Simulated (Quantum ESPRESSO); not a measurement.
# The valence band of BaZrO3 as photoemission sees it, part 14 of 18

Aim: the valence spectrum of BaZrO3 from He I to hard X-rays, and which orbitals make each feature.

Quantum ESPRESSO 7.5; DFT, PBE, plane waves, ultrasoft GBRV pseudopotentials, scalar-relativistic (the session's first sound run).

So far. Step 13 (With PBEsol: bands): At this level the gap is 3.15 eV on the path. Step 14 (A coarser DOS mesh: self-consistent run): The run ends at a pressure of 4.55 GPa.

### 15. A coarser DOS mesh: levels for the DOS

The levels for the density of states are solved on the fixed potential, without another SCF cycle.

nscf.in reads:

```
&control
  calculation = 'nscf'
  prefix = 'pes'
  outdir = './tmp'
  pseudo_dir = './pp'
  verbosity = 'high'
/
&system
  ibrav = 0
  nat = 5
  ntyp = 3
  ecutwfc = 40.0
  ecutrho = 200.0
  occupations = 'smearing'
  nbnd = 34
  smearing = 'fd'
  degauss = 0.00147
/
&electrons
  conv_thr = 3e-08
  mixing_beta = 0.5
  electron_maxstep = 120
  diago_full_acc = .true.
/
ATOMIC_SPECIES
Ba 137.3270 ba_pbe_v1.uspp.F.UPF
Zr 91.2240 zr_pbe_v1.uspp.F.UPF
O 15.9990 o_pbe_v1.2.uspp.F.UPF
CELL_PARAMETERS angstrom
 4.191340000 0.000000000 0.000000000
 0.000000000 4.191340000 0.000000000
 0.000000000 0.000000000 4.191340000
ATOMIC_POSITIONS crystal
Ba 0.000000000 0.000000000 0.000000000
Zr 0.500000000 0.500000000 0.500000000
O 0.500000000 0.500000000 0.000000000
O 0.500000000 0.000000000 0.500000000
O 0.000000000 0.500000000 0.500000000
K_POINTS automatic
6 6 6 0 0 0
```

Run with:

```
> OMP_NUM_THREADS=1 mpirun -n 4 pw.x -nk 4 -in nscf.in > nscf.out
```

Output:

```text
[banner, memory and clock lines left out]
Program PWSCF v.7.5 starts

          URL

     Atomic positions and unit cell read from directory:
     ./tmp/pes.save/

     Message from routine setup:
     using ibrav=0 with symmetry is DISCOURAGED, use correct ibrav instead

     G-vector sticks info

     bravais-lattice index     =            0
     lattice parameter (alat)  =       7.9205  a.u.
     unit-cell volume          =     496.8843 (a.u.)^3
     number of atoms/cell      =            5
     number of atomic types    =            3
     number of electrons       =        40.00
     number of Kohn-Sham states=           34
     kinetic-energy cutoff     =      40.0000  Ry
     charge density cutoff     =     200.0000  Ry
     Exchange-correlation= SLA  PW   PBE  PBE
                           (   1   4   3   4   0   0   0)

     celldm(1)=   7.920485  celldm(2)=   0.000000  celldm(3)=   0.000000
     celldm(4)=   0.000000  celldm(5)=   0.000000  celldm(6)=   0.000000

     crystal axes: (cart. coord. in units of alat)
               a(1) = (   1.000000   0.000000   0.000000 )
               a(2) = (   0.000000   1.000000   0.000000 )
               a(3) = (   0.000000   0.000000   1.000000 )

     reciprocal axes: (cart. coord. in units 2 pi/alat)
               b(1) = (  1.000000  0.000000  0.000000 )
               b(2) = (  0.000000  1.000000  0.000000 )
               b(3) = (  0.000000  0.000000  1.000000 )

     PseudoPot. # 1 for Ba read from file:
     ./pp/ba_pbe_v1.uspp.F.UPF
     Pseudo is Ultrasoft + core correction, Zval = 10.0
     Generated by new atomic code, or converted to UPF format
     Using radial grid of  907 points,  7 beta functions with:
                l(1) =   0
                l(2) =   0
                l(3) =   1
                l(4) =   1
                l(5) =   2
                l(6) =   2
                l(7) =   3
     Q(r) pseudized with  6 coefficients,  rinner =    1.700   1.700   1.700
                                                       1.700   1.700   1.700
                                                       1.700

     PseudoPot. # 2 for Zr read from file:
     ./pp/zr_pbe_v1.uspp.F.UPF
     Pseudo is Ultrasoft + core correction, Zval = 12.0
     Generated by new atomic code, or converted to UPF format
     Using radial grid of  887 points,  6 beta functions with:
                l(1) =   0
                l(2) =   0
                l(3) =   1
                l(4) =   1
                l(5) =   2
                l(6) =   2
     Q(r) pseudized with  6 coefficients,  rinner =    1.200   1.200   1.200
                                                       1.200   1.200

     PseudoPot. # 3 for O  read from file:
     ./pp/o_pbe_v1.2.uspp.F.UPF
     Pseudo is Ultrasoft + core correction, Zval =  6.0
     Generated by new atomic code, or converted to UPF format
     Using radial grid of  737 points,  5 beta functions with:
                l(1) =   0
                l(2) =   0
                l(3) =   1
                l(4) =   1
                l(5) =   2
     Q(r) pseudized with  8 coefficients,  rinner =    0.900   0.900   0.900
                                                       0.900   0.900

     atomic species   valence    mass     pseudopotential
     Ba               10.00   137.32700     Ba( 1.00)
     Zr               12.00    91.22400     Zr( 1.00)
     O                 6.00    15.99900     O ( 1.00)

     48 Sym. Ops., with inversion, found

                                    s                        frac. trans.

      isym =  1     identity

 cryst.   s( 1) = (     1          0          0      )
                  (     0          1          0      )
                  (     0          0          1      )

 cart.    s( 1) = (  1.0000000  0.0000000  0.0000000 )
                  (  0.0000000  1.0000000  0.0000000 )
                  (  0.0000000  0.0000000  1.0000000 )

      isym =  2     180 deg rotation - cart. axis [0,0,1]

 cryst.   s( 2) = (    -1          0          0      )
                  (     0         -1          0      )
                  (     0          0          1      )

 cart.    s( 2) = ( -1.0000000  0.0000000  0.0000000 )
                  (  0.0000000 -1.0000000  0.0000000 )
                  (  0.0000000  0.0000000  1.0000000 )

      isym =  3     180 deg rotation - cart. axis [0,1,0]

 cryst.   s( 3) = (    -1          0          0      )
                  (     0          1          0      )
                  (     0          0         -1      )

 cart.    s( 3) = ( -1.0000000  0.0000000  0.0000000 )
                  (  0.0000000  1.0000000  0.0000000 )
                  (  0.0000000  0.0000000 -1.0000000 )

      isym =  4     180 deg rotation - cart. axis [1,0,0]

 cryst.   s( 4) = (     1          0          0      )
                  (     0         -1          0      )
                  (     0          0         -1      )

 cart.    s( 4) = (  1.0000000  0.0000000  0.0000000 )
                  (  0.0000000 -1.0000000  0.0000000 )
                  (  0.0000000  0.0000000 -1.0000000 )

      isym =  5     180 deg rotation - cart. axis [1,1,0]

 cryst.   s( 5) = (     0          1          0      )
[...]
cart.    s( 5) = (  0.0000000  1.0000000  0.0000000 )
[...]
isym =  6     180 deg rotation - cart. axis [1,-1,0]

 cryst.   s( 6) = (     0         -1          0      )
[...]
cart.    s( 6) = (  0.0000000 -1.0000000  0.0000000 )
[...]
isym =  7      90 deg rotation - cart. axis [0,0,-1]

 cryst.   s( 7) = (     0         -1          0      )
[...]
cart.    s( 7) = (  0.0000000  1.0000000  0.0000000 )
[...]
isym =  8      90 deg rotation - cart. axis [0,0,1]

 cryst.   s( 8) = (     0          1          0      )
[...]
cart.    s( 8) = (  0.0000000 -1.0000000  0.0000000 )
[...]
isym =  9     180 deg rotation - cart. axis [1,0,1]

 cryst.   s( 9) = (     0          0          1      )
[...]
cart.    s( 9) = (  0.0000000  0.0000000  1.0000000 )
[...]
isym = 10     180 deg rotation - cart. axis [-1,0,1]

 cryst.   s(10) = (     0          0         -1      )
[...]
cart.    s(10) = (  0.0000000  0.0000000 -1.0000000 )
[...]
isym = 11      90 deg rotation - cart. axis [0,1,0]

 cryst.   s(11) = (     0          0         -1      )
[...]
cart.    s(11) = (  0.0000000  0.0000000  1.0000000 )
[...]
isym = 12      90 deg rotation - cart. axis [0,-1,0]

[...]
k(    9) = (   0.0000000   0.3333333  -0.5000000), wk =   0.1111111
        k(   10) = (   0.0000000  -0.5000000  -0.5000000), wk =   0.0277778
        k(   11) = (   0.1666667   0.1666667   0.1666667), wk =   0.0740741
        k(   12) = (   0.1666667   0.1666667   0.3333333), wk =   0.2222222
        k(   13) = (   0.1666667   0.1666667  -0.5000000), wk =   0.1111111
        k(   14) = (   0.1666667   0.3333333   0.3333333), wk =   0.2222222
        k(   15) = (   0.1666667   0.3333333  -0.5000000), wk =   0.2222222
        k(   16) = (   0.1666667  -0.5000000  -0.5000000), wk =   0.0555556
[...]
cryst. coord.
[...]
k(   13) = (   0.1666667   0.1666667  -0.5000000), wk =   0.1111111
        k(   14) = (   0.1666667   0.3333333   0.3333333), wk =   0.2222222
        k(   15) = (   0.1666667   0.3333333  -0.5000000), wk =   0.2222222
        k(   16) = (   0.1666667  -0.5000000  -0.5000000), wk =   0.0555556
        k(   17) = (   0.3333333   0.3333333   0.3333333), wk =   0.0740741
        k(   18) = (   0.3333333   0.3333333  -0.5000000), wk =   0.1111111
        k(   19) = (   0.3333333  -0.5000000  -0.5000000), wk =   0.0555556
        k(   20) = (  -0.5000000  -0.5000000  -0.5000000), wk =   0.0092593

     Dense  grid:    23703 G-vectors     FFT dimensions: (  36,  36,  36)

     Smooth grid:    17071 G-vectors     FFT dimensions: (  32,  32,  32)

     Dynamical RAM for                 wfc:       1.10 MB

     Dynamical RAM for     wfc (w. buffer):       1.10 MB

     Dynamical RAM for           str. fact:       1.09 MB

     Dynamical RAM for           local pot:       0.00 MB

     Dynamical RAM for          nlocal pot:       2.66 MB

     Dynamical RAM for                qrad:       6.36 MB

     Dynamical RAM for          rho,v,vnew:       2.15 MB

     Dynamical RAM for           G-vectors:       1.49 MB

     Dynamical RAM for          h,s,v(r/c):       0.21 MB

     Dynamical RAM for          <psi|beta>:       0.04 MB

     Dynamical RAM for                 psi:       2.20 MB

     Dynamical RAM for                hpsi:       2.20 MB

     Dynamical RAM for                spsi:       2.20 MB

     Dynamical RAM for      wfcinit/wfcrot:       2.23 MB

     Dynamical RAM for           addusdens:      32.37 MB

     Check: negative core charge=   -0.000003

     The potential is recalculated from file :
     ./tmp/pes.save/charge-density

     negative rho (up, down):  1.573E-01 0.000E+00
     Starting wfcs are   38 randomized atomic wfcs

     Band Structure Calculation
     Davidson diagonalization with overlap

     Computing kpt #:     1  of     5 on this pool

     Computing kpt #:     2  of     5 on this pool

     Computing kpt #:     3  of     5 on this pool

     Computing kpt #:     4  of     5 on this pool

     Computing kpt #:     5  of     5 on this pool

     ethr =  7.50E-11,  avg # of iterations = 46.0

     End of band structure calculation

          k = 0.0000 0.0000 0.0000 (  2103 PWs)   bands (ev):

   -37.0619 -15.2507 -15.2272 -15.2272 -15.2272  -6.3684  -6.0875  -6.0875
    -0.3952  -0.3952  -0.3952   8.5080   8.5080   8.5080   8.9504   8.9504
     8.9504   9.7357   9.7357   9.7357  13.1770  13.1770  13.1770  14.6855
    14.6855  15.9217  17.4255  17.4255  18.5214  18.5214  18.5214  20.4763
    20.8340  20.8340

     occupation numbers
     1.0000   1.0000   1.0000   1.0000   1.0000   1.0000   1.0000   1.0000
     1.0000   1.0000   1.0000   1.0000   1.0000   1.0000   1.0000   1.0000
     1.0000   1.0000   1.0000   1.0000   0.0000   0.0000   0.0000   0.0000
     0.0000   0.0000   0.0000   0.0000   0.0000   0.0000   0.0000   0.0000
     0.0000   0.0000

          k = 0.0000 0.0000 0.1667 (  2108 PWs)   bands (ev):

   -37.0612 -15.3835 -15.2255 -15.2255 -15.1417  -6.3752  -6.0814  -5.9026
    -0.3777  -0.3777  -0.3444   8.0622   8.4178   8.4178   8.7117   8.7117
     8.7644   9.0917   9.6495   9.6495  13.2610  13.7746  13.7746  15.1009
    15.1175  16.4994  17.4260  18.1892  18.2485  18.6184  18.6184  20.6379
    20.6458  20.8650

     occupation numbers
     1.0000   1.0000   1.0000   1.0000   1.0000   1.0000   1.0000   1.0000
     1.0000   1.0000   1.0000   1.0000   1.0000   1.0000   1.0000   1.0000
     1.0000   1.0000   1.0000   1.0000   0.0000   0.0000   0.0000   0.0000
     0.0000   0.0000   0.0000   0.0000   0.0000   0.0000   0.0000   0.0000
     0.0000   0.0000

          k = 0.0000 0.0000 0.3333 (  2108 PWs)   bands (ev):

[...]
20.5720  20.8591

     occupation numbers
[...]
0.0000   0.0000

          k = 0.0000 0.0000-0.5000 (  2104 PWs)   bands (ev):

[...]
20.8752  20.8752

     occupation numbers
[...]
0.0000   0.0000

          k = 0.0000 0.1667 0.1667 (  2107 PWs)   bands (ev):

[...]
20.6717  20.7005

     occupation numbers
[...]
0.0000   0.0000

          k = 0.0000 0.1667 0.3333 (  2123 PWs)   bands (ev):

[...]
20.6731  20.6904

     occupation numbers
[...]
0.0000   0.0000

          k = 0.0000 0.1667-0.5000 (  2120 PWs)   bands (ev):

[...]
20.6890  20.8049

     occupation numbers
[...]
0.0000   0.0000

          k = 0.0000 0.3333 0.3333 (  2135 PWs)   bands (ev):

[...]
occupation numbers
[...]
k = 0.0000 0.3333-0.5000 (  2126 PWs)   bands (ev):

[...]
occupation numbers
[...]
k = 0.0000-0.5000-0.5000 (  2160 PWs)   bands (ev):

[...]
occupation numbers
[...]
k = 0.1667 0.1667 0.1667 (  2124 PWs)   bands (ev):

[...]
occupation numbers
[...]
k = 0.1667 0.1667 0.3333 (  2134 PWs)   bands (ev):

[...]
occupation numbers
[...]
k = 0.1667 0.1667-0.5000 (  2106 PWs)   bands (ev):

[...]
occupation numbers
[...]
k = 0.1667 0.3333 0.3333 (  2114 PWs)   bands (ev):

[...]
occupation numbers
[...]
k = 0.1667 0.3333-0.5000 (  2114 PWs)   bands (ev):

[...]
occupation numbers
[...]
k = 0.1667-0.5000-0.5000 (  2120 PWs)   bands (ev):

[...]
occupation numbers
[...]
k = 0.3333 0.3333 0.3333 (  2124 PWs)   bands (ev):

[...]
20.8915  20.8915

     occupation numbers
[...]
0.0000   0.0000

          k = 0.3333 0.3333-0.5000 (  2140 PWs)   bands (ev):

[...]
20.9290  20.9377

     occupation numbers
[...]
0.0000   0.0000

          k = 0.3333-0.5000-0.5000 (  2136 PWs)   bands (ev):

[...]
21.0573  21.0607

     occupation numbers
[...]
0.0000   0.0000

          k =-0.5000-0.5000-0.5000 (  2176 PWs)   bands (ev):

   -37.0535 -15.4555 -15.4555 -15.4555 -15.1200  -5.1535  -5.1535  -5.1535
    -0.8876  -0.8876  -0.8876   6.2277   6.2277   6.4713   7.4375   7.4375
     7.4375   9.9420   9.9420   9.9420  16.0092  16.0092  16.0092  16.9389
    16.9389  16.9389  19.1903  19.1903  20.1894  20.1894  20.1894  20.3581
    20.6398  21.1179

     occupation numbers
     1.0000   1.0000   1.0000   1.0000   1.0000   1.0000   1.0000   1.0000
     1.0000   1.0000   1.0000   1.0000   1.0000   1.0000   1.0000   1.0000
     1.0000   1.0000   1.0000   1.0000   0.0000   0.0000   0.0000   0.0000
     0.0000   0.0000   0.0000   0.0000   0.0000   0.0000   0.0000   0.0000
     0.0000   0.0000

     the Fermi energy is    12.1648 ev
     (compare with:    10.4696 eV, computed in scf)

     XML data file, pseudopotentials, collected wavefunctions

                                        0.00s GPU  (     274 calls)
```

Run time: 5.4 s. Hardware: 4 MPI ranks of Intel Xeon at 2.80GHz (Skylake/Cascade Lake), shared host; 21 s of CPU time.

This step gave:

| Item | Value |
| --- | --- |
| Fermi energy | 12.16 eV |

[end of part 14 of 18]

[Logs are printed without paths, hosts, clocks, repeated set-up lines and the standing remarks that a program may print on its own settings, such as how far it seeks lower states.]

[Hosts, paths, dates, database ids (printed as entryN), source tags and the programs' standing remarks are cut or masked in the printed files.]

[Maps of the electrostatic potential energy from the unnamed code leave out the sawtooth potential of an applied field or a dipole correction, so their vacuum need not be flat; work functions include it.]

[Peak lists hold at most the 14 tallest peaks of each spectrum; further lines can be left out.]
